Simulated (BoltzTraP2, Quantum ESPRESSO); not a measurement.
# ZnS: band edges, effective masses and transport, part 2 of 5

Wanted: the gap, valleys, effective masses and constant-relaxation-time transport of ZnS.

Quantum ESPRESSO 7.5; DFT PBEsol, scalar-relativistic, plane waves, PseudoDojo norm-conserving pseudopotentials.

So far, gap on the ground-state mesh (eV): step 2 (a first look on a coarse mesh) 1.97.

The database entry behind the starting cell differs from later determinations by our own check (about 0.1 % short), so it need not match the best structure at ambient conditions.

### Step 3. Ground state

The self-consistent density of the unstrained cell, on which its band runs build.

Contents of scf.in:

```
&control
   calculation = 'scf'
   prefix = 'x'
   outdir = './tmp'
   pseudo_dir = './pseudo'
   tprnfor = .true.
   tstress = .true.
/
&system
   ibrav = 0
   nat = 2
   ntyp = 2
   ecutwfc = 84.0
   occupations = 'fixed'
   nbnd = 15
/
&electrons
   conv_thr = 1.0d-12
   mixing_beta = 0.7
   electron_maxstep = 100
/
ATOMIC_SPECIES
 Zn     65.3800  Zn.upf
 S      32.0600  S.upf
CELL_PARAMETERS angstrom
     0.000000000    2.702000000    2.702000000
     2.702000000    0.000000000    2.702000000
     2.702000000    2.702000000    0.000000000
ATOMIC_POSITIONS crystal
 Zn     0.750000000   0.750000000   0.750000000
 S      0.000000000   0.000000000   0.000000000
K_POINTS automatic
 10 10 10 0 0 0
```

Launch:

```bash
OMP_NUM_THREADS=1 mpirun -n 8 pw.x -nk 8 -in scf.in > scf.out
```

The log of the run:

```text
[banner, memory and clock lines left out]
Program PWSCF v.7.5

     Message from routine setup:
     using ibrav=0 with symmetry is DISCOURAGED, use correct ibrav instead

     G-vector sticks info

     bravais-lattice index     =            0
     lattice parameter (alat)  =       7.2210  a.u.
     unit-cell volume          =     266.2457 (a.u.)^3
     number of atoms/cell      =            2
     number of atomic types    =            2
     number of electrons       =        26.00
     number of Kohn-Sham states=           15
     kinetic-energy cutoff     =      84.0000  Ry
     charge density cutoff     =     336.0000  Ry
     scf convergence threshold =      1.0E-12
     mixing beta               =       0.7000
     number of iterations used =            8  plain     mixing
     Exchange-correlation= PBESOL
                           (   1   4  10   8   0   0   0)

     celldm(1)=   7.221031  celldm(2)=   0.000000  celldm(3)=   0.000000
     celldm(4)=   0.000000  celldm(5)=   0.000000  celldm(6)=   0.000000

     crystal axes: (cart. coord. in units of alat)
               a(1) = (   0.000000   0.707107   0.707107 )
               a(2) = (   0.707107   0.000000   0.707107 )
               a(3) = (   0.707107   0.707107   0.000000 )

     reciprocal axes: (cart. coord. in units 2 pi/alat)
               b(1) = ( -0.707107  0.707107  0.707107 )
               b(2) = (  0.707107 -0.707107  0.707107 )
               b(3) = (  0.707107  0.707107 -0.707107 )

     PseudoPot. # 1 for Zn read from file:
     ./pseudo/Zn.upf
     Pseudo is Norm-conserving + core correction, Zval = 20.0
     Using radial grid of 1312 points,  6 beta functions with:
                l(1) =   0
                l(2) =   0
                l(3) =   1
                l(4) =   1
                l(5) =   2
                l(6) =   2

     PseudoPot. # 2 for S  read from file:
     ./pseudo/S.upf
     Pseudo is Norm-conserving + core correction, Zval =  6.0
     Using radial grid of 1146 points,  6 beta functions with:
                l(1) =   0
                l(2) =   0
                l(3) =   1
                l(4) =   1
                l(5) =   2
                l(6) =   2

     atomic species   valence    mass     pseudopotential
     Zn               20.00    65.38000     Zn( 1.00)
     S                 6.00    32.06000     S ( 1.00)

     24 Sym. Ops. (no inversion) found

   Cartesian axes

     site n.     atom                  positions (alat units)
         1        Zn     tau(   1) = (   1.0606602   1.0606602   1.0606602  )
         2        S      tau(   2) = (   0.0000000   0.0000000   0.0000000  )

     number of k points=    47
                       cart. coord. in units 2pi/alat
        k(    1) = (   0.0000000   0.0000000   0.0000000), wk =   0.0020000
        k(    2) = (   0.0707107   0.0707107  -0.0707107), wk =   0.0160000
        k(    3) = (   0.1414214   0.1414214  -0.1414214), wk =   0.0160000
        k(    4) = (   0.2121320   0.2121320  -0.2121320), wk =   0.0160000
        k(    5) = (   0.2828427   0.2828427  -0.2828427), wk =   0.0160000
        k(    6) = (  -0.3535534  -0.3535534   0.3535534), wk =   0.0080000
        k(    7) = (   0.1414214  -0.0000000   0.0000000), wk =   0.0120000
        k(    8) = (   0.2121320   0.0707107  -0.0707107), wk =   0.0480000
        k(    9) = (   0.2828427   0.1414214  -0.1414214), wk =   0.0480000
        k(   10) = (   0.3535534   0.2121320  -0.2121320), wk =   0.0480000
        k(   11) = (  -0.2828427  -0.4242641   0.4242641), wk =   0.0480000
        k(   12) = (  -0.2121320  -0.3535534   0.3535534), wk =   0.0480000
        k(   13) = (  -0.1414214  -0.2828427   0.2828427), wk =   0.0480000
        k(   14) = (  -0.0707107  -0.2121320   0.2121320), wk =   0.0480000
        k(   15) = (   0.0000000  -0.1414214   0.1414214), wk =   0.0240000
        k(   16) = (   0.2828427  -0.0000000   0.0000000), wk =   0.0120000
[...]
k(   40) = (   0.0000000  -0.2828427   0.4242641), wk =   0.0480000
        k(   41) = (  -0.1414214  -0.5656854   0.7071068), wk =   0.0480000
        k(   42) = (  -0.0707107  -0.4949747   0.6363961), wk =   0.0960000
        k(   43) = (   0.0000000  -0.4242641   0.5656854), wk =   0.0480000
        k(   44) = (  -0.7071068   0.1414214   0.0000000), wk =   0.0240000
        k(   45) = (  -0.1414214  -0.4242641   0.7071068), wk =   0.0480000
        k(   46) = (  -0.0707107  -0.3535534   0.6363961), wk =   0.0480000
        k(   47) = (  -0.7071068   0.2828427   0.0000000), wk =   0.0240000

     Dense  grid:    27581 G-vectors     FFT dimensions: (  45,  45,  45)

     Initial potential from superposition of free atoms

     starting charge      25.9998, renormalised to      26.0000
     Starting wfcs are   14 randomized atomic wfcs +    1 random wfcs

     per-process dynamical memory:    27.0 Mb

     Self-consistent Calculation

     iteration #  1     ecut=    84.00 Ry     beta= 0.70
     Davidson diagonalization with overlap
     ethr =  1.00E-02,  avg # of iterations =  4.8

     Threshold (ethr) on eigenvalues was too large:
     Diagonalizing with lowered threshold

     Davidson diagonalization with overlap
     ethr =  3.60E-04,  avg # of iterations =  1.9

     total energy              =    -439.94980334 Ry
     estimated scf accuracy    <       0.09134755 Ry

     iteration #  2     ecut=    84.00 Ry     beta= 0.70
     Davidson diagonalization with overlap
     ethr =  3.51E-04,  avg # of iterations =  2.2

     total energy              =    -439.97672455 Ry
     estimated scf accuracy    <       0.04533838 Ry

     iteration #  3     ecut=    84.00 Ry     beta= 0.70
     Davidson diagonalization with overlap
     ethr =  1.74E-04,  avg # of iterations =  2.0

     total energy              =    -439.98600782 Ry
     estimated scf accuracy    <       0.00043318 Ry

     iteration #  4     ecut=    84.00 Ry     beta= 0.70
     Davidson diagonalization with overlap
     ethr =  1.67E-06,  avg # of iterations =  4.0

     total energy              =    -439.98607498 Ry
     estimated scf accuracy    <       0.00004248 Ry

     iteration #  5     ecut=    84.00 Ry     beta= 0.70
     Davidson diagonalization with overlap
     ethr =  1.63E-07,  avg # of iterations =  2.0

     total energy              =    -439.98607924 Ry
     estimated scf accuracy    <       0.00000276 Ry

     iteration #  6     ecut=    84.00 Ry     beta= 0.70
     Davidson diagonalization with overlap
     ethr =  1.06E-08,  avg # of iterations =  2.0

     total energy              =    -439.98608024 Ry
     estimated scf accuracy    <       0.00000031 Ry

[...]
1.3359   1.3359   7.2062   7.2062   7.2062   9.1818  13.4878

          k = 0.0707 0.0707-0.0707 (  3473 PWs)   bands (ev):

  -117.3866 -71.7069 -71.7068 -71.7068  -5.8669   0.8372   0.8521   0.8521
     1.3346   1.3346   6.3928   7.1076   7.1076   9.8125  13.3910

          k = 0.1414 0.1414-0.1414 (  3479 PWs)   bands (ev):

  -117.3866 -71.7069 -71.7068 -71.7068  -5.6550   0.8523   0.8863   0.8863
     1.3345   1.3345   5.0232   6.8688   6.8688  10.4684  13.6105

          k = 0.2121 0.2121-0.2121 (  3458 PWs)   bands (ev):

  -117.3866 -71.7070 -71.7069 -71.7069  -5.3667   0.9227   0.9227   0.9367
     1.3428   1.3428   3.6787   6.6026   6.6026  10.5588  14.1444

          k = 0.2828 0.2828-0.2828 (  3468 PWs)   bands (ev):

  -117.3866 -71.7070 -71.7069 -71.7069  -5.1063   0.9458   0.9458   1.1724
     1.3581   1.3581   2.5463   6.4043   6.4043  10.4512  14.0675

          k =-0.3536-0.3536 0.3536 (  3444 PWs)   bands (ev):

  -117.3866 -71.7070 -71.7069 -71.7069  -4.9989   0.9530   0.9530   1.3664
     1.3664   1.5384   1.8522   6.3317   6.3317  10.3974  14.0092

          k = 0.1414-0.0000 0.0000 (  3491 PWs)   bands (ev):

  -117.3866 -71.7069 -71.7068 -71.7068  -5.8413   0.8239   0.8634   0.8634
     1.3247   1.3431   6.4116   6.9292   6.9292  10.0611  12.9884

          k = 0.2121 0.0707-0.0707 (  3482 PWs)   bands (ev):

  -117.3866 -71.7069 -71.7069 -71.7068  -5.6742   0.8221   0.8962   0.8976
     1.3163   1.3496   5.3829   6.6395   6.7343  10.7591  12.7870

          k = 0.2828 0.1414-0.1414 (  3479 PWs)   bands (ev):

  -117.3866 -71.7069 -71.7069 -71.7069  -5.4098   0.8649   0.9372   0.9445
     1.3206   1.3582   4.1078   6.3640   6.4435  11.0372  13.2580

          k = 0.3536 0.2121-0.2121 (  3471 PWs)   bands (ev):

  -117.3866 -71.7070 -71.7069 -71.7069  -5.1360   0.9304   0.9644   1.0778
     1.3501   1.3681   2.9385   6.1269   6.1942  10.9696  13.5965

          k =-0.2828-0.4243 0.4243 (  3470 PWs)   bands (ev):

  -117.3866 -71.7070 -71.7069 -71.7069  -4.9727   0.9514   0.9735   1.3040
     1.3683   1.5006   2.0695   5.8928   6.1778  10.9036  13.5822

          k =-0.2121-0.3536 0.3536 (  3466 PWs)   bands (ev):

  -117.3866 -71.7070 -71.7069 -71.7069  -5.0086   0.9539   0.9666   1.2688
     1.3517   1.4130   2.3109   5.8071   6.3181  10.9319  13.6942

          k =-0.1414-0.2828 0.2828 (  3465 PWs)   bands (ev):

  -117.3866 -71.7070 -71.7069 -71.7069  -5.2230   0.9396   0.9433   1.0064
     1.3298   1.3689   3.3056   5.9002   6.5744  11.0285  13.9103

          k =-0.0707-0.2121 0.2121 (  3468 PWs)   bands (ev):

  -117.3866 -71.7069 -71.7069 -71.7068  -5.5061   0.8673   0.9059   0.9220
     1.3198   1.3529   4.5154   6.1752   6.8660  10.9952  13.4682

          k = 0.0000-0.1414 0.1414 (  3487 PWs)   bands (ev):

  -117.3866 -71.7069 -71.7068 -71.7068  -5.7449   0.8354   0.8693   0.8826
     1.3243   1.3426   5.6776   6.6311   7.0800  10.4488  13.1866

          k = 0.2828-0.0000 0.0000 (  3495 PWs)   bands (ev):

  -117.3866 -71.7069 -71.7069 -71.7069  -5.5585   0.7941   0.9353   0.9353
     1.3011   1.3621   5.1948   6.2990   6.2990  11.2887  12.0551

          k = 0.3536 0.0707-0.0707 (  3476 PWs)   bands (ev):

[...]
k = 0.4243 0.1414-0.1414 (  3466 PWs)   bands (ev):

[...]
k =-0.2121-0.4950 0.4950 (  3471 PWs)   bands (ev):

[...]
k =-0.1414-0.4243 0.4243 (  3473 PWs)   bands (ev):

[...]
k =-0.0707-0.3536 0.3536 (  3462 PWs)   bands (ev):

[...]
k = 0.0000-0.2828 0.2828 (  3467 PWs)   bands (ev):

[...]
k = 0.4243 0.0000-0.0000 (  3467 PWs)   bands (ev):

[...]
k = 0.4950 0.0707-0.0707 (  3460 PWs)   bands (ev):

[...]
k =-0.1414-0.5657 0.5657 (  3447 PWs)   bands (ev):

[...]
k =-0.0707-0.4950 0.4950 (  3466 PWs)   bands (ev):

[...]
k =-0.0000-0.4243 0.4243 (  3456 PWs)   bands (ev):

[...]
k = 0.5657-0.0000 0.0000 (  3447 PWs)   bands (ev):

[...]
k =-0.0707-0.6364 0.6364 (  3444 PWs)   bands (ev):

[...]
k = 0.0000-0.5657 0.5657 (  3456 PWs)   bands (ev):

[...]
k =-0.7071 0.0000 0.0000 (  3442 PWs)   bands (ev):

[...]
k = 0.2828 0.1414 0.0000 (  3466 PWs)   bands (ev):

[...]
k = 0.3536 0.2121-0.0707 (  3465 PWs)   bands (ev):

[...]
k =-0.2828-0.4243 0.5657 (  3457 PWs)   bands (ev):

[...]
k =-0.2121-0.3536 0.4950 (  3452 PWs)   bands (ev):

[...]
k = 0.4243 0.1414-0.0000 (  3463 PWs)   bands (ev):

[...]
k =-0.2121-0.4950 0.6364 (  3464 PWs)   bands (ev):

[...]
k =-0.1414-0.4243 0.5657 (  3462 PWs)   bands (ev):

[...]
k =-0.0707-0.3536 0.4950 (  3456 PWs)   bands (ev):

[...]
k = 0.0000-0.2828 0.4243 (  3461 PWs)   bands (ev):

  -117.3866 -71.7070 -71.7069 -71.7069  -4.9963   0.9620   0.9840   1.1214
     1.3365   1.4016   3.2088   4.6839   6.0260  12.2714  13.2072

          k =-0.1414-0.5657 0.7071 (  3453 PWs)   bands (ev):

  -117.3866 -71.7070 -71.7069 -71.7069  -4.8078   0.8495   1.1066   1.1558
     1.3923   1.4613   2.9849   4.8628   5.1059  11.2392  11.8236

          k =-0.0707-0.4950 0.6364 (  3444 PWs)   bands (ev):

  -117.3866 -71.7070 -71.7069 -71.7069  -4.7114   0.9107   1.1181   1.2086
     1.3714   1.6329   2.6381   4.3570   5.0373  11.5276  12.5880

          k = 0.0000-0.4243 0.5657 (  3456 PWs)   bands (ev):

  -117.3866 -71.7070 -71.7070 -71.7069  -4.7207   0.9497   1.0935   1.2714
     1.3358   1.6789   2.5600   4.0461   5.2815  11.8423  13.4523

          k =-0.7071 0.1414 0.0000 (  3448 PWs)   bands (ev):

  -117.3866 -71.7070 -71.7069 -71.7069  -4.6792   0.8546   1.1559   1.1926
     1.3939   1.6183   2.5953   4.7604   4.7757  11.0323  11.6971

          k =-0.1414-0.4243 0.7071 (  3449 PWs)   bands (ev):

  -117.3866 -71.7070 -71.7069 -71.7069  -4.7659   0.9567   1.0644   1.2263
     1.3505   1.5700   2.7516   4.3483   5.1386  12.5494  12.8204

          k =-0.0707-0.3536 0.6364 (  3454 PWs)   bands (ev):

  -117.3866 -71.7070 -71.7069 -71.7069  -4.7084   0.9677   1.0902   1.2903
     1.3011   1.6979   2.5619   4.2139   4.9311  12.6346  13.1499

          k =-0.7071 0.2828 0.0000 (  3438 PWs)   bands (ev):

  -117.3866 -71.7070 -71.7069 -71.7069  -4.6757   0.9497   1.1243   1.2414
     1.3336   1.7225   2.5778   4.4607   4.4975  12.3676  12.8651

     highest occupied, lowest unoccupied level (ev):     7.2062    9.1818

!    total energy              =    -439.98608034 Ry
     estimated scf accuracy    <          1.9E-13 Ry

     The total energy is the sum of the following terms:
     one-electron contribution =    -358.91555389 Ry
     hartree contribution      =     184.34105986 Ry
     xc contribution           =     -50.81627350 Ry
     ewald contribution        =    -214.59531280 Ry

     convergence has been achieved in  11 iterations

     Forces acting on atoms (cartesian axes, Ry/au):

     atom    1 type  1   force =     0.00000000    0.00000000    0.00000000
     atom    2 type  2   force =    -0.00000000    0.00000000    0.00000000

     Total force =     0.000000     Total SCF correction =     0.000000

     Computing stress (Cartesian axis) and pressure

          total   stress  (Ry/bohr**3)                   (kbar)     P=      -18.57
  -0.00012623   0.00000000  -0.00000000          -18.57        0.00       -0.00
   0.00000000  -0.00012623  -0.00000000            0.00      -18.57       -0.00
  -0.00000000  -0.00000000  -0.00012623           -0.00       -0.00      -18.57

     XML data file, charge density, pseudopotentials, collected wavefunctions
```

Elapsed: 7.4 s, on 8 MPI ranks of Arm Neoverse V2, shared host; peak memory 0.08 GiB.

This step gave:

```
free energy                  : -5986.3156 eV
energy per atom              : -2993.1578 eV
pressure                     : -1.857 GPa
gap on the ground-state mesh : 1.976 eV
```

At this level the gap is 1.98 eV on the k-mesh of the self-consistent run, which can miss the band edges.

(Part 2 of 5 ends here.)

[Launcher and loader lines and one remark on files are left out of these logs.]

[Logs are printed without paths, hosts, clocks, repeated set-up lines and the standing remarks that a program may print on its own settings, such as how far it seeks lower states.]

[Hosts, paths, dates, database ids (printed as entryN), source tags and the programs' standing remarks are cut or masked in the printed files.]
